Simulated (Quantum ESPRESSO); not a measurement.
**RbCl (Fm-3m): thermal conductivity from displaced supercells**

How well does the lattice of RbCl conduct heat, and how do the transport settings change the answer?

Measurements to reproduce:
- thermal conductivity 2.8 W/m/K near room temperature (given in “Combining the AFLOW GIBBS and Elastic Libraries to efficiently and robustly screen thermo-mechanical properties of solids”, 2017, arXiv:1611.05714)

Method: DFT LDA, scalar-relativistic, plane waves, GBRV ultrasoft pseudopotentials, in Quantum ESPRESSO 7.5.

The database entry behind the starting cell differs from later determinations by our own check (about 0.5 % short), so it need not match the best structure at ambient conditions.

## Step 1: Starting point

The structure is cubic, space group Fm-3m (No. 225). The conventional cell has a = 6.548 Å, b = 6.548 Å, c = 6.548 Å, α = 90.00°, β = 90.00°, γ = 90.00°. Nearest to Rb lie 6 Cl at 3.27 Å. Nearest to Cl lie 6 Rb at 3.27 Å. Farther neighbours and most contacts between anions are not listed.

## Step 2: Probe on a coarse mesh

A cheap single point shows whether the cell is a metal or an insulator and how far it is from rest; that sets the k-mesh and the occupations of what follows.

probe.in

```
 &control
    calculation='scf',
    prefix='x',
    outdir='./tmp',
    pseudo_dir='./pseudo',
    tprnfor=.true.,
    tstress=.true.,
    verbosity='high',
 /
 &system
    ibrav=0,
    nat=2,
    ntyp=2,
    ecutwfc=40.0,
    ecutrho=240.0,
    occupations='smearing',
    smearing='gaussian',
    degauss=0.01,
 /
 &electrons
    conv_thr=1.0d-07,
    mixing_beta=0.7,
    electron_maxstep=100,
 /
ATOMIC_SPECIES
 Rb     85.4678  Rb.upf
 Cl     35.4500  Cl.upf
CELL_PARAMETERS angstrom
     0.000000000    3.274000000    3.274000000
     3.274000000    0.000000000    3.274000000
     3.274000000    3.274000000    0.000000000
ATOMIC_POSITIONS crystal
 Rb     0.000000000   0.000000000   0.000000000
 Cl     0.500000000   0.500000000   0.500000000
K_POINTS automatic
 6 6 6 0 0 0
```

Launch:

```console
OMP_NUM_THREADS=1 mpirun -n 8 pw.x -nk 8 -in probe.in > probe.out
```

Output:

```text
Program PWSCF v.7.5

     This program is part of the open-source Quantum ESPRESSO suite
     for quantum simulation of materials; please cite
         "P. Giannozzi et al., J. Phys.:Condens. Matter 21 395502 (2009);
         "P. Giannozzi et al., J. Phys.:Condens. Matter 29 465901 (2017);
         "P. Giannozzi et al., J. Chem. Phys. 152 154105 (2020);
     in publications or presentations arising from this work. More details at

     Message from routine setup:
     using ibrav=0 with symmetry is DISCOURAGED, use correct ibrav instead

     G-vector sticks info
     --------------------
     sticks:   dense  smooth     PW     G-vecs:    dense   smooth      PW
     Sum        1261     847    253                29627    16361    2733

     Using Slab Decomposition

     bravais-lattice index     =            0
     lattice parameter (alat)  =       8.7497  a.u.
     unit-cell volume          =     473.6555 (a.u.)^3
     number of atoms/cell      =            2
     number of atomic types    =            2
     number of electrons       =        16.00
     number of Kohn-Sham states=           12
     kinetic-energy cutoff     =      40.0000  Ry
     charge density cutoff     =     240.0000  Ry
     scf convergence threshold =      1.0E-07
     mixing beta               =       0.7000
     number of iterations used =            8  plain     mixing
     Exchange-correlation=  SLA  PZ   NOGX NOGC
                           (   1   1   0   0   0   0   0)

     celldm(1)=   8.749687  celldm(2)=   0.000000  celldm(3)=   0.000000
     celldm(4)=   0.000000  celldm(5)=   0.000000  celldm(6)=   0.000000

     crystal axes: (cart. coord. in units of alat)
               a(1) = (   0.000000   0.707107   0.707107 )
               a(2) = (   0.707107   0.000000   0.707107 )
               a(3) = (   0.707107   0.707107   0.000000 )

     reciprocal axes: (cart. coord. in units 2 pi/alat)
               b(1) = ( -0.707107  0.707107  0.707107 )
               b(2) = (  0.707107 -0.707107  0.707107 )
               b(3) = (  0.707107  0.707107 -0.707107 )

     PseudoPot. # 1 for Rb read from file:
     ./pseudo/Rb.upf
     Pseudo is Ultrasoft + core correction, Zval =  9.0
     Using radial grid of  881 points,  6 beta functions with:
                l(1) =   0
                l(2) =   0
                l(3) =   1
                l(4) =   1
                l(5) =   2
                l(6) =   2
     Q(r) pseudized with  8 coefficients,  rinner =    1.900   1.900   1.900
                                                       1.900   1.900

     PseudoPot. # 2 for Cl read from file:
     ./pseudo/Cl.upf
     Pseudo is Ultrasoft + core correction, Zval =  7.0
     Using radial grid of  909 points,  6 beta functions with:
                l(1) =   0
                l(2) =   0
                l(3) =   1
                l(4) =   1
                l(5) =   2
                l(6) =   2
     Q(r) pseudized with  8 coefficients,  rinner =    1.300   1.300   1.300
                                                       1.300   1.300

     atomic species   valence    mass     pseudopotential
     Rb                9.00    85.46780     Rb( 1.00)
     Cl                7.00    35.45000     Cl( 1.00)

     48 Sym. Ops., with inversion, found

                                    s                        frac. trans.

      isym =  1     identity

 cryst.   s( 1) = (     1          0          0      )
                  (     0          1          0      )
                  (     0          0          1      )

 cart.    s( 1) = (  1.0000000 -0.0000000  0.0000000 )
                  ( -0.0000000  1.0000000  0.0000000 )
                  ( -0.0000000  0.0000000  1.0000000 )

      isym =  2     180 deg rotation - cart. axis [0,0,1]

 cryst.   s( 2) = (     0          1         -1      )
                  (     1          0         -1      )
                  (     0          0         -1      )

 cart.    s( 2) = ( -1.0000000  0.0000000  0.0000000 )
                  (  0.0000000 -1.0000000  0.0000000 )
                  (  0.0000000 -0.0000000  1.0000000 )

      isym =  3     180 deg rotation - cart. axis [0,1,0]

 cryst.   s( 3) = (     0         -1          1      )
                  (     0         -1          0      )
                  (     1         -1          0      )

 cart.    s( 3) = ( -1.0000000 -0.0000000 -0.0000000 )
                  (  0.0000000  1.0000000 -0.0000000 )
                  (  0.0000000  0.0000000 -1.0000000 )

      isym =  4     180 deg rotation - cart. axis [1,0,0]

 cryst.   s( 4) = (    -1          0          0      )
                  (    -1          0          1      )
                  (    -1          1          0      )

 cart.    s( 4) = (  1.0000000  0.0000000 -0.0000000 )
                  ( -0.0000000 -1.0000000 -0.0000000 )
                  ( -0.0000000 -0.0000000 -1.0000000 )

      isym =  5     180 deg rotation - cart. axis [1,1,0]

 cryst.   s( 5) = (    -1          0          1      )
[...]
cart.    s( 5) = ( -0.0000000  1.0000000 -0.0000000 )
[...]
isym =  6     180 deg rotation - cart. axis [1,-1,0]

 cryst.   s( 6) = (     0         -1          0      )
[...]
cart.    s( 6) = (  0.0000000 -1.0000000 -0.0000000 )
[...]
isym =  7      90 deg rotation - cart. axis [0,0,-1]

 cryst.   s( 7) = (     0          1          0      )
[...]
cart.    s( 7) = (  0.0000000  1.0000000  0.0000000 )
[...]
isym =  8      90 deg rotation - cart. axis [0,0,1]

 cryst.   s( 8) = (     1          0         -1      )
[...]
cart.    s( 8) = ( -0.0000000 -1.0000000  0.0000000 )
[...]
isym =  9     180 deg rotation - cart. axis [1,0,1]

 cryst.   s( 9) = (    -1          1          0      )
[...]
cart.    s( 9) = (  0.0000000  0.0000000  1.0000000 )
[...]
isym = 10     180 deg rotation - cart. axis [-1,0,1]

 cryst.   s(10) = (     0          0         -1      )
[...]
cart.    s(10) = ( -0.0000000  0.0000000 -1.0000000 )
[...]
isym = 11      90 deg rotation - cart. axis [0,1,0]

 cryst.   s(11) = (     0          0          1      )
[...]
cart.    s(11) = ( -0.0000000 -0.0000000  1.0000000 )
[...]
isym = 12      90 deg rotation - cart. axis [0,-1,0]

 cryst.   s(12) = (     1         -1          0      )
[...]
1.0000   1.0000   1.0000   1.0000   1.0000   1.0000   1.0000   1.0000
     0.0000   0.0000   0.0000   0.0000

          k = 0.2357 0.0000-0.0000 (  2017 PWs)   bands (ev):

   -22.9205 -11.0598  -7.0029  -7.0029  -6.9498   0.4710   0.8493   0.8493
     6.2451   7.9169   9.3344   9.3344

     occupation numbers
     1.0000   1.0000   1.0000   1.0000   1.0000   1.0000   1.0000   1.0000
     0.0000   0.0000   0.0000   0.0000

          k = 0.3536 0.1179-0.1179 (  2020 PWs)   bands (ev):

   -22.9130 -11.0713  -7.0210  -7.0182  -6.9838   0.2521   0.6892   0.7414
     7.2563   7.7426  10.0922  10.2990

     occupation numbers
     1.0000   1.0000   1.0000   1.0000   1.0000   1.0000   1.0000   1.0000
     0.0000   0.0000   0.0000   0.0000

          k =-0.2357-0.4714 0.4714 (  2018 PWs)   bands (ev):

   -22.9070 -11.0855  -7.0538  -7.0141  -6.9902   0.1194   0.5475   0.5871
     8.0925   8.4509  10.5881  11.0925

     occupation numbers
     1.0000   1.0000   1.0000   1.0000   1.0000   1.0000   1.0000   1.0000
     0.0000   0.0000   0.0000   0.0000

          k =-0.1179-0.3536 0.3536 (  2020 PWs)   bands (ev):

   -22.9085 -11.0885  -7.0745  -6.9891  -6.9605   0.0997   0.5357   0.6454
     8.0233   8.3977  10.2345  10.4298

     occupation numbers
     1.0000   1.0000   1.0000   1.0000   1.0000   1.0000   1.0000   1.0000
     0.0000   0.0000   0.0000   0.0000

          k = 0.0000-0.2357 0.2357 (  2023 PWs)   bands (ev):

[...]
occupation numbers
[...]
k = 0.4714 0.0000-0.0000 (  2044 PWs)   bands (ev):

[...]
occupation numbers
[...]
k =-0.1179-0.5893 0.5893 (  2028 PWs)   bands (ev):

[...]
occupation numbers
[...]
k =-0.0000-0.4714 0.4714 (  2015 PWs)   bands (ev):

[...]
occupation numbers
[...]
k =-0.7071 0.0000 0.0000 (  2044 PWs)   bands (ev):

   -22.9032 -10.9916  -7.2699  -7.0896  -7.0896   0.5525   0.7862   0.7862
     6.7315   8.6552  10.2473  10.8068

     occupation numbers
     1.0000   1.0000   1.0000   1.0000   1.0000   1.0000   1.0000   1.0000
     0.0000   0.0000   0.0000   0.0000

          k =-0.2357-0.4714 0.7071 (  2026 PWs)   bands (ev):

   -22.9072 -11.0580  -7.1020  -7.0741  -6.9807   0.2623   0.5840   0.7221
     7.7121   8.0959  10.3012  10.9372

     occupation numbers
     1.0000   1.0000   1.0000   1.0000   1.0000   1.0000   1.0000   1.0000
     0.0000   0.0000   0.0000   0.0000

          k =-0.1179-0.3536 0.5893 (  2030 PWs)   bands (ev):

   -22.9043 -11.0508  -7.1339  -7.1259  -6.9640   0.2947   0.6008   0.6087
     8.2583   8.3409  10.2278  10.2405

     occupation numbers
     1.0000   1.0000   1.0000   1.0000   1.0000   1.0000   1.0000   1.0000
     0.0000   0.0000   0.0000   0.0000

          k =-0.7071 0.2357 0.0000 (  2030 PWs)   bands (ev):

   -22.9030 -11.0193  -7.2252  -7.1351  -6.9937   0.4984   0.5883   0.7018
     7.4506   9.1301   9.4264  10.5284

     occupation numbers
     1.0000   1.0000   1.0000   1.0000   1.0000   1.0000   1.0000   1.0000
     0.0000   0.0000   0.0000   0.0000

     the Fermi energy is     3.2680 ev

!    total energy              =     -86.83840492 Ry
     estimated scf accuracy    <       0.00000005 Ry
     smearing contrib. (-TS)   =      -0.00000000 Ry
     internal energy E=F+TS    =     -86.83840492 Ry

     The total energy is F=E-TS. E is the sum of the following terms:
     one-electron contribution =     -20.54972715 Ry
     hartree contribution      =      15.46844228 Ry
     xc contribution           =     -22.49230999 Ry
     ewald contribution        =     -59.26481005 Ry

     convergence has been achieved in   6 iterations

     negative rho (up, down):  7.911E-02 0.000E+00

     Forces acting on atoms (cartesian axes, Ry/au):

     atom    1 type  1   force =    -0.00000000    0.00000000   -0.00000000
     atom    2 type  2   force =    -0.00000000   -0.00000000    0.00000000
     The non-local contrib.  to forces
     atom    1 type  1   force =     0.00000000    0.00000000    0.00000000
     atom    2 type  2   force =     0.00000000   -0.00000000   -0.00000000
     The ionic contribution  to forces
     atom    1 type  1   force =    -0.00000000   -0.00000000   -0.00000000
     atom    2 type  2   force =    -0.00000000    0.00000000   -0.00000000
     The local contribution  to forces
     atom    1 type  1   force =     0.00000000   -0.00000000    0.00000000
     atom    2 type  2   force =     0.00000000    0.00000000    0.00000000
     The core correction contribution to forces
     atom    1 type  1   force =     0.00000000    0.00000000   -0.00000000
     atom    2 type  2   force =     0.00000000   -0.00000000    0.00000000
     The Hubbard contrib.    to forces
     atom    1 type  1   force =     0.00000000    0.00000000    0.00000000
     atom    2 type  2   force =     0.00000000    0.00000000    0.00000000
     The SCF correction term to forces
     atom    1 type  1   force =     0.00000000   -0.00000000   -0.00000000
     atom    2 type  2   force =    -0.00000000   -0.00000000   -0.00000000

     Total force =     0.000000     Total SCF correction =     0.000000

     Computing stress (Cartesian axis) and pressure

     negative rho (up, down):  7.911E-02 0.000E+00
          total   stress  (Ry/bohr**3)                   (kbar)     P=      -14.21
  -0.00009662  -0.00000000  -0.00000000          -14.21       -0.00       -0.00
  -0.00000000  -0.00009662  -0.00000000           -0.00      -14.21       -0.00
  -0.00000000  -0.00000000  -0.00009662           -0.00       -0.00      -14.21

     kinetic stress (kbar)   5791.48      0.00      0.00
                                0.00   5791.48      0.00
                                0.00      0.00   5791.48

     local   stress (kbar)  -4506.96      0.00      0.00
                                0.00  -4506.96      0.00
                                0.00      0.00  -4506.96

     nonloc. stress (kbar)   4965.56      0.00      0.00
                                0.00   4965.56      0.00
                                0.00      0.00   4965.56

     hartree stress (kbar)   1601.37      0.00     -0.00
                                0.00   1601.37      0.00
                               -0.00      0.00   1601.37

     exc-cor stress (kbar)   1317.64      0.00      0.00
                                0.00   1317.64      0.00
                                0.00      0.00   1317.64

     corecor stress (kbar)  -3047.94     -0.00     -0.00
                               -0.00  -3047.94     -0.00
                               -0.00     -0.00  -3047.94

     ewald   stress (kbar)  -6135.37      0.00      0.00
                                0.00  -6135.37      0.00
                                0.00      0.00  -6135.37

     hubbard stress (kbar)      0.00      0.00      0.00
                                0.00      0.00      0.00
                                0.00      0.00      0.00

     DFT-D   stress (kbar)      0.00      0.00      0.00
[...]
XDM     stress (kbar)      0.00      0.00      0.00
[...]
dft-nl  stress (kbar)      0.00      0.00      0.00
                                0.00      0.00      0.00
                                0.00      0.00      0.00

     TS-vdW  stress (kbar)      0.00      0.00      0.00
                                0.00      0.00      0.00
                                0.00      0.00      0.00

     MDB     stress (kbar)      0.00      0.00      0.00
                                0.00      0.00      0.00
                                0.00      0.00      0.00

     3D-RISM stress (kbar)      0.00      0.00      0.00
                                0.00      0.00      0.00
                                0.00      0.00      0.00

     Writing all to output data dir ./tmp/x.save/ :
     XML data file, charge density, pseudopotentials, collected wavefunctions

   JOB DONE.
```

Elapsed: 1.9 s, on 8 MPI ranks of Arm Neoverse V2, shared host.

This step gave:

```
volume per atom   : 35.09 Å³
pressure          : -1.421 GPa
gap on the k-mesh : 4.595 eV
```

The start is under -1.4 GPa at this level and looks like an insulator or semiconductor on this mesh.

(Continued in part 2 of 7.)

[Logs are printed without paths, hosts, clocks, repeated set-up lines and the standing remarks that a program may print on its own settings, such as how far it seeks lower states.]

[Hosts, paths, dates, database ids (printed as entryN), source tags and the programs' standing remarks are cut or masked in the printed files.]

[A step with changed settings may run another functional than the one named; its input shows which.]

[Of the runs on displaced cells, only some may be shown.]
